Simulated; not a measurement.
# Charge state 0 of F_i (6-fold void) in K2TiF6 (P-3m1)

Wanted: the geometry of F_i (6-fold void) at charge 0 in K2TiF6 (P-3m1), and the states that it brings. We take a cell of 54 host atoms with 1 F put in.

Main program and level: unnamed code; plane-wave PAW DFT, PBEsol; relaxation and single points of a defect supercell.

### Step 1. Starting point

The cell holds 55 atoms: 12 K, 6 Ti and 37 F. Cell: a = 9.892 Å, b = 9.892 Å, c = 9.271 Å, α = 90.0°, β = 90.0°, γ = 120.0°. It derives from K2TiF6 (space group P-3m1). Nearest the centre at fractional (0.000, 1.000, 0.250): F55 at 0.00 Å, F25 at 2.01 Å, F18 at 2.01 Å, F19 at 2.01 Å, F24 at 2.01 Å, F13 at 2.01 Å, F10 at 2.01 Å, Ti7 at 2.32 Å.

Structure file:

```xyz
55
Lattice="8.5671 4.9462 0.0000 -8.5671 4.9462 0.0000 0.0000 0.0000 9.2708" Properties=species:S:1:pos:R:3 pbc="T T T"
K    -5.7114    3.2975    3.2439
K     0.0000    3.2975    3.2439
K     5.7114    3.2975    3.2439
K    -2.8557    1.6487    1.3915
K     2.8557    1.6487    1.3915
K     0.0000    6.5950    1.3915
Ti    0.0000    0.0000    0.0000
Ti   -2.8557    4.9462    0.0000
Ti    2.8557    4.9462    0.0000
F     1.3456    0.7769    3.5904
F    -1.5101    5.7231    3.5904
F     4.2013    5.7231    3.5904
F    -1.3456    0.7769    3.5904
F    -4.2013    5.7231    3.5904
F     1.5101    5.7231    3.5904
F    -2.8557    3.3924    3.5904
F     2.8557    3.3924    3.5904
F     0.0000    8.3386    3.5904
F     0.0000    1.5538    1.0450
F    -2.8557    6.5000    1.0450
F     2.8557    6.5000    1.0450
F    -4.2013    4.1693    1.0450
F     1.5101    4.1693    1.0450
F     7.2215    4.1693    1.0450
F    -7.2215    4.1693    1.0450
F    -1.5101    4.1693    1.0450
F     4.2013    4.1693    1.0450
K    -5.7114    3.2975    7.8793
K     0.0000    3.2975    7.8793
K     5.7114    3.2975    7.8793
K    -2.8557    1.6487    6.0269
K     2.8557    1.6487    6.0269
K     0.0000    6.5950    6.0269
Ti    0.0000    0.0000    4.6354
Ti   -2.8557    4.9462    4.6354
Ti    2.8557    4.9462    4.6354
F     1.3456    0.7769    8.2258
F    -1.5101    5.7231    8.2258
F     4.2013    5.7231    8.2258
F    -1.3456    0.7769    8.2258
F    -4.2013    5.7231    8.2258
F     1.5101    5.7231    8.2258
F    -2.8557    3.3924    8.2258
F     2.8557    3.3924    8.2258
F     0.0000    8.3386    8.2258
F     0.0000    1.5538    5.6804
F    -2.8557    6.5000    5.6804
F     2.8557    6.5000    5.6804
F    -4.2013    4.1693    5.6804
F     1.5101    4.1693    5.6804
F     7.2215    4.1693    5.6804
F    -7.2215    4.1693    5.6804
F    -1.5101    4.1693    5.6804
F     4.2013    4.1693    5.6804
F    -8.5671    4.9462    2.3177
```

Screening for the image-charge correction: ε∞ = (2.35, 2.35, 2.30), ε0 = (9.46, 9.46, 10.69), from a response run on this crystal (DFPT, PBEsol) at that run's own cell.

The cell's shortest repeat is 9.3 Å.

Spin is on, and the cell's moment is fixed at 1 μB.

### Step 2. Relaxing the atoms, PBEsol

Each atom starts 0.05 Å or so off its site in a random direction: a symmetric start keeps its symmetry, and would miss off-centre moves and Jahn–Teller distortions. Forces are taken at one point at (¼, ¼, ¼). The electron count is odd, so at least one spin is unpaired; this run locks the moment at 1 μB.

The input, q0_M1.relax/input.yaml:

```yaml
crystal:
  lattice:
    - [8.56710139, 4.94621829, 0.0]
    - [-8.56710139, 4.94621829, 0.0]
    - [0.0, 0.0, 4.63539788]
  atoms:
    - { symbol: K, position: [0.0, 0.66666667, 0.69981213] }
    - { symbol: K, position: [0.33333333, 0.33333333, 0.69981213] }
    - { symbol: K, position: [0.66666667, 0.0, 0.69981213] }
    - { symbol: K, position: [0.0, 0.33333333, 0.30018787] }
    - { symbol: K, position: [0.33333333, 0.0, 0.30018787] }
    - { symbol: K, position: [0.66666667, 0.66666667, 0.30018787] }
    - { symbol: Ti, position: [0.0, 0.0, 0.0] }
    - { symbol: Ti, position: [0.33333333, 0.66666667, 0.0] }
    - { symbol: Ti, position: [0.66666667, 0.33333333, 0.0] }
    - { symbol: F, position: [0.15707123, 0.0, 0.77455413] }
    - { symbol: F, position: [0.49040457, 0.66666667, 0.77455413] }
    - { symbol: F, position: [0.8237379, 0.33333333, 0.77455413] }
    - { symbol: F, position: [0.0, 0.15707123, 0.77455413] }
    - { symbol: F, position: [0.33333333, 0.8237379, 0.77455413] }
    - { symbol: F, position: [0.66666667, 0.49040457, 0.77455413] }
    - { symbol: F, position: [0.1762621, 0.50959543, 0.77455413] }
    - { symbol: F, position: [0.50959543, 0.1762621, 0.77455413] }
    - { symbol: F, position: [0.84292877, 0.84292877, 0.77455413] }
    - { symbol: F, position: [0.15707123, 0.15707123, 0.22544587] }
    - { symbol: F, position: [0.49040457, 0.8237379, 0.22544587] }
    - { symbol: F, position: [0.8237379, 0.49040457, 0.22544587] }
    - { symbol: F, position: [0.1762621, 0.66666667, 0.22544587] }
    - { symbol: F, position: [0.50959543, 0.33333333, 0.22544587] }
    - { symbol: F, position: [0.84292877, 0.0, 0.22544587] }
    - { symbol: F, position: [0.0, 0.84292877, 0.22544587] }
    - { symbol: F, position: [0.33333333, 0.50959543, 0.22544587] }
    - { symbol: F, position: [0.66666667, 0.1762621, 0.22544587] }
  supercell: [1, 1, 2]
  defects: [{ interstitial: { symbol: F, position: [0.0, 1.0, 0.25] } }]
basis:
  ecutwfc: 420
  xc_grid: 2
hamiltonian:
  xc: pbesol
kpoints:
  mp_grid: { grid: [1, 1, 1], shift: [0.25, 0.25, 0.25] }
magnetization:
  spin_polarized: true
  initial_magnetization: 1
  spin_locking: { lock_magnetization: hard }
scf:
  occupations: { method: fixed }
  max_iter: 100
output:
  forces: true
  charged_corrections: { epsilon: [2.35, 2.35, 2.3], static_epsilon: [9.46, 9.46, 10.69] }
relax:
  f_tol: 0.02
  max_steps: 80
  random_displacement: { amplitude: 0.05, seed: 2127 }
checkpoint:
  write: "../q0_M1.relax.run"
  compress: false
  write_wavefunctions: true
  write_every: 100000
```

On the command line:

```bash
dft run input.yaml --threads 4 --pin off --max-ram 7536MiB --backend cpu --events-out ev --progress --plain --runs-dir out
```

Numbers of over 12 decimals in the logs are rounded to 6 here.

The program printed:

```text
[... repeated set-up lines and file paths are left out, and long positions are rounded to six places ...]
Engine: dft, aarch64-unknown-linux-gnu
Pseudopotentials: kind: paw
Pseudopotential: K, paw, valence charge 9, recommended cutoff 420 eV (normal), K.paw
Pseudopotential: Ti, paw, valence charge 12, recommended cutoff 420 eV (normal), Ti.paw
Pseudopotential: F, paw, valence charge 7, recommended cutoff 420 eV (normal), F.paw
Functional definition: PBEsol
  exchange = pbesol_x
  correlation = pbesol_c
Crystal: 55 atoms, lattice volume = 785.695 Å³
Basis set: ecut = 420 eV, 15427 PW (Γ), exchange–correlation on 144×144×128 points (8 copies of the dense FFT grid, shifted against one another)
Bands: 275, of which v1, the nominal top of the filled ones, is band 220 counted from 1 (219 counted from 0)
Symmetry: 1 space group operations
k-points: 1
Non-local potential: K, projectors of the file, l = 0: 3, l = 1: 2, l = 2: 2
Non-local potential: Ti, projectors of the file, l = 0: 3, l = 1: 2, l = 2: 3, l = 3: 1
Non-local potential: F, projectors of the file, l = 0: 2, l = 1: 2, l = 2: 1
PAW form: soft (Blöchl's): semilocal exchange-correlation on the pseudo side does not see the compensation charge
PAW frozen core: K, regenerated for the run's functional, and the local potential with it (the file was generated under x = pbe(κ = 0.804, μ = 0.219515), c = pbe(β = 0.066725))
PAW frozen core: Ti, regenerated for the run's functional, and the local potential with it (the file was generated under x = pbe(κ = 0.804, μ = 0.219515), c = pbe(β = 0.066725))
PAW frozen core: F, regenerated for the run's functional, and the local potential with it (the file was generated under x = pbe(κ = 0.804, μ = 0.219515), c = pbe(β = 0.066725))
PAW one-centre angular grid: K, 110 points (default); XC on 64 Gauss nodes
PAW one-centre angular grid: Ti, 590 points (default); XC on 64 Gauss nodes
PAW one-centre angular grid: F, 110 points (default); XC on 64 Gauss nodes
Initial density: superposition of atomic densities (chi_scale 0.1, normalization cell, long waves kept (reshape's long-wave potential 0.23 eV rms))
Starting moments: Σ|m| = 1 μB on 55 of 55 sites
Initial wavefunctions: pseudopotential atomic-orbital guess
Functional: x = pbesol(κ = 0.804, μ = 0.123457), c = pbesol(β = 0.046)
SCF iter   1: F=—  HF=-62779.147044 eV  |F-HF|=—  |Δ(HF+E_count)|=         —  Δρ=1.14e-1 (↑1.14e-1 ↓1.07e-1)  dr2=5.75e2  dr2_m=4.58e-1  M=1.000 μB ∫|m|=1.072 μB  β_m=0.30  ethr=3.10e-3  ⟨swp⟩=4.0  Hψ=1830  notcnv=0  defer=92
preconditioner: auto → Resta (q_TF=auto, 2.476 Å⁻¹)  ε∞=4.6  [insulator: Δε(μ)=0.067 eV  Ē_g=13.447 eV  n_scr=198 (ndim 8)  ℏωp=25.4 eV  f_vac=0.000  ε∞_Penn≈4.6]
spin=Collinear: Resta preconditioning applied to the charge; magnetization (m = ρ↑ − ρ↓) channel mixes plain (no charge-response kernel on spin).
SCF iter   2: F=—  HF=-62747.387931 eV  |F-HF|=—  |Δ(HF+E_count)|=    3.18e1  Δρ=5.01e-2 (↑4.83e-2 ↓5.01e-2)  dr2=8.09e1  dr2_m=5.27e-1  M=1.000 μB ∫|m|=1.069 μB  β_m=0.27  ethr=3.10e-3  ⟨swp⟩=4.0  Hψ=1658  notcnv=0  defer=98
SCF iter   3: F=—  HF=-62732.903964 eV  |F-HF|=—  |Δ(HF+E_count)|=    1.45e1  Δρ=3.42e-2 (↑3.16e-2 ↓3.42e-2)  dr2=4.41e1  dr2_m=4.07e-1  M=1.000 μB ∫|m|=1.071 μB  β_m=0.64  ethr=3.10e-3  ⟨swp⟩=2.0  Hψ=1028  notcnv=0  defer=100
SCF iter   4: F=—  HF=-62727.809512 eV  |F-HF|=—  |Δ(HF+E_count)|=    5.09e0  Δρ=6.79e-2 (↑4.74e-2 ↓6.79e-2)  dr2=1.26e2  dr2_m=2.13e0  M=1.000 μB ∫|m|=1.411 μB  β_m=0.49  ethr=3.10e-3  ⟨swp⟩=4.0  Hψ=1059  notcnv=0  defer=102  recentre
SCF iter   5: F=—  HF=-62724.871683 eV  |F-HF|=—  |Δ(HF+E_count)|=    2.94e0  Δρ=2.49e-2 (↑2.02e-2 ↓2.49e-2)  dr2=1.32e1  dr2_m=7.49e-1  M=1.000 μB ∫|m|=1.181 μB  β_m=0.43  ethr=3.10e-3  ⟨swp⟩=3.5  Hψ=1053  notcnv=0  defer=102
SCF iter   6: F=—  HF=-62721.926637 eV  |F-HF|=—  |Δ(HF+E_count)|=    2.95e0  Δρ=2.13e-2 (↑9.29e-3 ↓2.13e-2)  dr2=2.72e0  dr2_m=8.04e-1  M=1.000 μB ∫|m|=1.243 μB  β_m=0.44  ethr=3.01e-3  ⟨swp⟩=2.5  Hψ=1043  notcnv=0  defer=88
SCF iter   7: F=—  HF=-62721.622035 eV  |F-HF|=—  |Δ(HF+E_count)|=   3.05e-1  Δρ=1.45e-2 (↑5.84e-3 ↓1.45e-2)  dr2=1.41e0  dr2_m=3.63e-1  M=1.000 μB ∫|m|=1.230 μB  β_m=0.54  ethr=6.19e-4  ⟨swp⟩=3.0  Hψ=1026  notcnv=0  defer=105
SCF iter   8: F=—  HF=-62721.556654 eV  |F-HF|=—  |Δ(HF+E_count)|=   6.54e-2  Δρ=1.47e-2 (↑3.26e-3 ↓1.47e-2)  dr2=1.16e0  dr2_m=3.37e-1  M=1.000 μB ∫|m|=1.178 μB  β_m=0.46  ethr=3.22e-4  ⟨swp⟩=2.0  Hψ=897  notcnv=0  defer=105
SCF iter   9: F=—  HF=-62721.497695 eV  |F-HF|=—  |Δ(HF+E_count)|=   5.90e-2  Δρ=1.91e-2 (↑2.52e-3 ↓1.91e-2)  dr2=1.17e0  dr2_m=6.10e-1  M=1.000 μB ∫|m|=1.156 μB  β_m=0.35  ethr=2.64e-4  ⟨swp⟩=2.0  Hψ=780  notcnv=0  defer=104
SCF iter  10: F=—  HF=-62721.459428 eV  |F-HF|=—  |Δ(HF+E_count)|=   3.83e-2  Δρ=8.70e-3 (↑2.23e-3 ↓8.70e-3)  dr2=4.06e-1  dr2_m=1.30e-1  M=1.000 μB ∫|m|=1.149 μB  β_m=0.48  ethr=2.64e-4  ⟨swp⟩=2.0  Hψ=453  notcnv=0  defer=99
SCF iter  11: F=—  HF=-62721.443707 eV  |F-HF|=—  |Δ(HF+E_count)|=   1.57e-2  Δρ=1.26e-2 (↑1.80e-3 ↓1.26e-2)  dr2=5.14e-1  dr2_m=2.67e-1  M=1.000 μB ∫|m|=1.134 μB  β_m=0.55  ethr=9.24e-5  ⟨swp⟩=2.0  Hψ=817  notcnv=0  defer=99
SCF iter  12: F=—  HF=-62721.407592 eV  |F-HF|=—  |Δ(HF+E_count)|=   3.61e-2  Δρ=5.21e-3 (↑9.55e-4 ↓5.21e-3)  dr2=1.09e-1  dr2_m=4.53e-2  M=1.000 μB ∫|m|=1.116 μB  β_m=0.60  ethr=9.24e-5  ⟨swp⟩=3.0  Hψ=719  notcnv=0  defer=105
SCF iter  13: F=—  HF=-62721.395590 eV  |F-HF|=—  |Δ(HF+E_count)|=   1.20e-2  Δρ=2.43e-3 (↑3.49e-4 ↓2.43e-3)  dr2=1.78e-2  dr2_m=9.93e-3  M=1.000 μB ∫|m|=1.113 μB  β_m=0.79  ethr=2.48e-5  ⟨swp⟩=2.0  Hψ=860  notcnv=0  defer=107
SCF iter  14: F=—  HF=-62721.395918 eV  |F-HF|=—  |Δ(HF+E_count)|=   3.28e-4  Δρ=2.99e-3 (↑4.13e-4 ↓2.99e-3)  dr2=2.71e-2  dr2_m=1.55e-2  M=1.000 μB ∫|m|=1.113 μB  β_m=0.81  ethr=4.06e-6  ⟨swp⟩=2.0  Hψ=791  notcnv=0  defer=107
SCF iter  15: F=—  HF=-62721.395239 eV  |F-HF|=—  |Δ(HF+E_count)|=   6.78e-4  Δρ=2.74e-3 (↑2.67e-4 ↓2.74e-3)  dr2=2.06e-2  dr2_m=1.32e-2  M=1.000 μB ∫|m|=1.113 μB  β_m=0.73  ethr=4.06e-6  ⟨swp⟩=2.0  Hψ=791  notcnv=0  defer=107
SCF iter  16: F=—  HF=-62721.394627 eV  |F-HF|=—  |Δ(HF+E_count)|=   6.12e-4  Δρ=1.65e-3 (↑1.09e-4 ↓1.65e-3)  dr2=6.89e-3  dr2_m=4.96e-3  M=1.000 μB ∫|m|=1.113 μB  β_m=0.87  ethr=4.06e-6  ⟨swp⟩=2.0  Hψ=713  notcnv=0  defer=107
SCF iter  17: F=—  HF=-62721.394845 eV  |F-HF|=—  |Δ(HF+E_count)|=   2.18e-4  Δρ=1.38e-3 (↑1.51e-4 ↓1.38e-3)  dr2=6.09e-3  dr2_m=3.29e-3  M=1.000 μB ∫|m|=1.113 μB  β_m=0.79  ethr=1.57e-6  ⟨swp⟩=2.0  Hψ=799  notcnv=0  defer=100
[...]
relax step   7: F+E_penalty+E_count = -62724.01376153 eV  Δ(F+E_penalty+E_count) = -8.938e-2 eV  max|allowed force component| = 3.206e-1 eV/Å  Δτ_max = 0.1953 Å  (7 SCF iters, dr2 threshold 1.00e-4 eV, accepted)
relax step   8: F+E_penalty+E_count = -62724.06922415 eV  Δ(F+E_penalty+E_count) = -5.546e-2 eV  max|allowed force component| = 3.557e-1 eV/Å  Δτ_max = 0.1979 Å  (8 SCF iters, dr2 threshold 4.93e-5 eV, accepted)
relax step   9: F+E_penalty+E_count = -62724.17495136 eV  Δ(F+E_penalty+E_count) = -1.057e-1 eV  max|allowed force component| = 3.947e-1 eV/Å  Δτ_max = 0.2000 Å  (7 SCF iters, dr2 threshold 6.07e-5 eV, accepted)
relax step  10: F+E_penalty+E_count = -62724.28123353 eV  Δ(F+E_penalty+E_count) = -1.063e-1 eV  max|allowed force component| = 1.465e-1 eV/Å  Δτ_max = 0.1954 Å  (6 SCF iters, dr2 threshold 1.00e-4 eV, accepted)
relax step  11: F+E_penalty+E_count = -62724.38262480 eV  Δ(F+E_penalty+E_count) = -1.014e-1 eV  max|allowed force component| = 2.039e-1 eV/Å  Δτ_max = 0.2000 Å  (9 SCF iters, dr2 threshold 2.96e-6 eV, accepted)
relax step  12: F+E_penalty+E_count = -62724.42524452 eV  Δ(F+E_penalty+E_count) = -4.262e-2 eV  max|allowed force component| = 5.532e-1 eV/Å  Δτ_max = 0.1951 Å  (9 SCF iters, dr2 threshold 5.73e-6 eV, accepted)
relax step  13: F+E_penalty+E_count = -62724.44661937 eV  Δ(F+E_penalty+E_count) = -2.137e-2 eV  max|allowed force component| = 7.340e-1 eV/Å  Δτ_max = 0.1809 Å  (9 SCF iters, dr2 threshold 1.00e-4 eV, accepted)
relax step  14: F+E_penalty+E_count = -62724.48857178 eV  Δ(F+E_penalty+E_count) = -4.195e-2 eV  max|allowed force component| = 9.749e-2 eV/Å  Δτ_max = 0.0507 Å  (7 SCF iters, dr2 threshold 1.00e-4 eV, accepted)
relax step  15: F+E_penalty+E_count = -62724.51386414 eV  Δ(F+E_penalty+E_count) = -2.529e-2 eV  max|allowed force component| = 9.973e-2 eV/Å  Δτ_max = 0.2000 Å  (11 SCF iters, dr2 threshold 5.94e-7 eV, accepted)
relax step  16: F+E_penalty+E_count = -62724.52648658 eV  Δ(F+E_penalty+E_count) = -1.262e-2 eV  max|allowed force component| = 1.918e-1 eV/Å  Δτ_max = 0.1950 Å  (11 SCF iters, dr2 threshold 6.22e-7 eV, accepted)
relax step  17: F+E_penalty+E_count = -62724.53380844 eV  Δ(F+E_penalty+E_count) = -7.322e-3 eV  max|allowed force component| = 1.371e-1 eV/Å  Δτ_max = 0.1216 Å  (8 SCF iters, dr2 threshold 3.68e-5 eV, accepted)
relax step  18: F+E_penalty+E_count = -62724.53888147 eV  Δ(F+E_penalty+E_count) = -5.073e-3 eV  max|allowed force component| = 9.766e-2 eV/Å  Δτ_max = 0.0533 Å  (8 SCF iters, dr2 threshold 9.60e-6 eV, accepted)
relax step  19: F+E_penalty+E_count = -62724.54156722 eV  Δ(F+E_penalty+E_count) = -2.686e-3 eV  max|allowed force component| = 8.017e-3 eV/Å  Δτ_max = 0.0380 Å  (8 SCF iters, dr2 threshold 4.84e-6 eV, accepted)
relax step  20: F+E_penalty+E_count = -62724.54156790 eV  Δ(F+E_penalty+E_count) = -6.808e-7 eV  max|allowed force component| = 8.144e-3 eV/Å  Δτ_max = 0.0000 Å  (5 SCF iters, accepted)
relax step  21: F+E_penalty+E_count = -62724.54181912 eV  Δ(F+E_penalty+E_count) = -2.512e-4 eV  max|allowed force component| = 2.564e-2 eV/Å  Δτ_max = 0.0286 Å  (12 SCF iters, accepted)
relax step  22: F+E_penalty+E_count = -62724.54194496 eV  Δ(F+E_penalty+E_count) = -1.258e-4 eV  max|allowed force component| = 1.327e-2 eV/Å  Δτ_max = 0.0149 Å  (8 SCF iters, dr2 threshold 6.58e-7 eV, accepted)
iter 1 solved again at ethr=3.75e-11 eV; its pass at ethr=3.10e-3 eV (dr2=1.65e-7 eV) is discarded
SCF iter   1: F=—  HF=-62724.541945 eV  |F-HF|=—  |Δ(HF+E_count)|=         —  Δρ=2.81e-6 (↑2.44e-6 ↓2.81e-6)  dr2=1.65e-7  dr2_m=2.34e-9  M=1.000 μB ∫|m|=1.131 μB  β_m=0.30  ethr=3.75e-11  ⟨swp⟩=1.0  Hψ=1342  notcnv=0  defer=84
SCF iter   2: F=-62724.541945 eV  HF=-62724.541945 eV  |F-HF|=9.06e-9  |Δ(HF+E_count)|=   2.10e-8  Δρ=9.24e-7 (↑7.36e-7 ↓9.24e-7)  dr2=2.25e-8  dr2_m=9.19e-10  M=1.000 μB ∫|m|=1.131 μB  ethr=2.28e-11  ⟨swp⟩=2.0  Hψ=1540  notcnv=0
SCF 23 converged in 2 iterations: F = -62724.541945 eV  dr2 = 2.25e-8
relax step  23: F+E_penalty+E_count = -62724.54194506 eV  Δ(F+E_penalty+E_count) = -9.964e-8 eV  max|allowed force component| = 1.326e-2 eV/Å  Δτ_max = 0.0000 Å  (2 SCF iters, accepted)
NSCF: frozen V_eff on 1 k-points
the band table was solved once a step of the walk had ended and its energy, with any forces and stress, was formed, with the checks that follow a solve (2216 applications of the Hamiltonian). They found nothing against the state; [...]
SCF converged after 2 iterations
Magnetization: 1.0000 μB (220.0000 up, 219.0000 down)
Absolute magnetization: 1.1324 μB (∫|ρ↑−ρ↓|, with the PAW one-centre terms)
Spin contamination: 0.0022 ħ² per cell (⟨S²⟩ above its minimum at these occupations)
Per-site moments (μB) at R_I (Å): [(-0.000351331, 1.052020), (-4.108020167571964e-5, 1.149161), (0.000284635, 1.061508), [... 52 left out ...]
Free energy (F): -62724.541945 eV
Harris-Foulkes:  -62724.541945 eV  (|F-HF|=9.06e-9)
Internal energy: -62724.541945 eV  (E = F + TS)
E sigma→0 (E₀):  -62724.541945 eV
Fermi energy:    2.000156 (↑ 2.000156, ↓ 1.942099) eV
--- Per-component energies (eV) ---
  E_band       = -4025.752854
  E_kinetic    = 12301.243465
  E_local      = -36949.359376  (includes V_loc(G=0)·N_el)
  E_nonlocal   = 2904.902240
  E_hartree    = 13972.774275
  E_xc         = -5100.667716
  E_vxc        = -6457.066961  (∫ρ·V_xc dr)
  E_paw        = -22415.871521  (= ΣΔE_a)
  E_vpaw       = -3771.095950  (= ΣTr[D̂ρ^β])
  E_aug_tail   = 0.074742  (compensation charges beyond the density's cutoff)
  E_ewald      = -27441.339361
  E_core_change = 3.701305  (= ΣΔE_core)
  E_smearing   = -0.000000  (= −TS)
  E_closure    = 0.000000  (closes the sum)
  Σ components = -62724.541945   (vs F -62724.541945, Δ=0.00e0)
--- Forces (eV/Å), atoms counted from 1 ---
  atom   1  K     -0.00340386     0.00176015     0.00174089
  atom   2  K     -0.00203177    -0.00236224     0.00118853
  [... 4 atoms left out ...]
  atom   7  Ti    -0.00408573     0.00292464    -0.00197240
  [... 2 atoms left out ...]
  atom  10  F      0.00742804     0.00543426    -0.00376507
  [... 2 atoms left out ...]
  atom  13  F     -0.00092878     0.00202678     0.00248566
  [... 4 atoms left out ...]
  atom  18  F      0.00289171    -0.00369938    -0.00158151
  atom  19  F      0.00097996     0.00260930     0.00386855
  [... 4 atoms left out ...]
  atom  24  F      0.00066357    -0.00086961     0.00005996
  atom  25  F      0.00431331    -0.00316737     0.00241387
  [... 8 atoms left out ...]
  atom  34  Ti     0.00791138    -0.00761193    -0.00790668
  [... 20 atoms left out ...]
  atom  55  F     -0.00344266    -0.00326744    -0.00496553
  max |Σ_I F_I| component: 8.33e-5 eV/Å
--- Band table (eV) ---
  k-point 0 ↑: bands = ["-53.2002", "-53.1919", "-53.1828", "-53.1779", [... 267 left out ...] "13.1765", "13.2306", "13.2491", "13.2629"]
  k-point 0 ↓: bands = ["-53.2194", "-53.1919", "-53.1828", "-53.1780", [... 267 left out ...] "13.1796", "13.2334", "13.2528", "13.2649"]
--- Relaxed structure (23 steps of the walk, 23 accepted, 0 SCFs on fresh bases) ---
  F+E_penalty+E_count = -62724.54194506 eV   max|allowed force component| = 1.326e-2 eV/Å
  atoms:
    - { symbol: K, position: [0.009595, 0.657182, 0.329733] }
    - { symbol: K, position: [0.333155, 0.334402, 0.347816] }
    [... 4 atoms left out ...]
    - { symbol: Ti, position: [0.001763, 0.003390, -0.004624] }
    [... 2 atoms left out ...]
    - { symbol: F, position: [0.151917, -0.007697, 0.383028] }
    [... 2 atoms left out ...]
    - { symbol: F, position: [0.010269, 0.170392, 0.393622] }
    [... 4 atoms left out ...]
    - { symbol: F, position: [0.883687, 0.769873, 0.494088] }
    - { symbol: F, position: [0.148113, 0.159562, 0.116856] }
    [... 4 atoms left out ...]
    - { symbol: F, position: [0.839506, 0.011917, 0.091208] }
    - { symbol: F, position: [-0.004267, 0.844596, 0.109442] }
    [... 8 atoms left out ...]
    - { symbol: Ti, position: [0.000114, -0.000433, 0.495693] }
    [... 20 atoms left out ...]
    - { symbol: F, position: [-0.153912, -0.099837, 0.338241] }
```

Run time: 8.8 min. Hardware: 4 threads of Arm Neoverse V1, shared host; peak memory 2.5 GiB; 34 min of CPU time.

(Part 1 of 2 ends here.)

[Logs are printed without paths, hosts, clocks, repeated set-up lines and the standing remarks that a program may print on its own settings, such as how far it seeks lower states.]

[Hosts, paths, dates, database ids (printed as entryN), source tags and the programs' standing remarks are cut or masked in the printed files.]

[A defect's name tells the site on which it was built; relaxed atoms can leave that site.]

[For some hosts the program warned that the k-mesh of the response run may be too coarse for force constants and the static dielectric constant; such warnings are not shown here.]
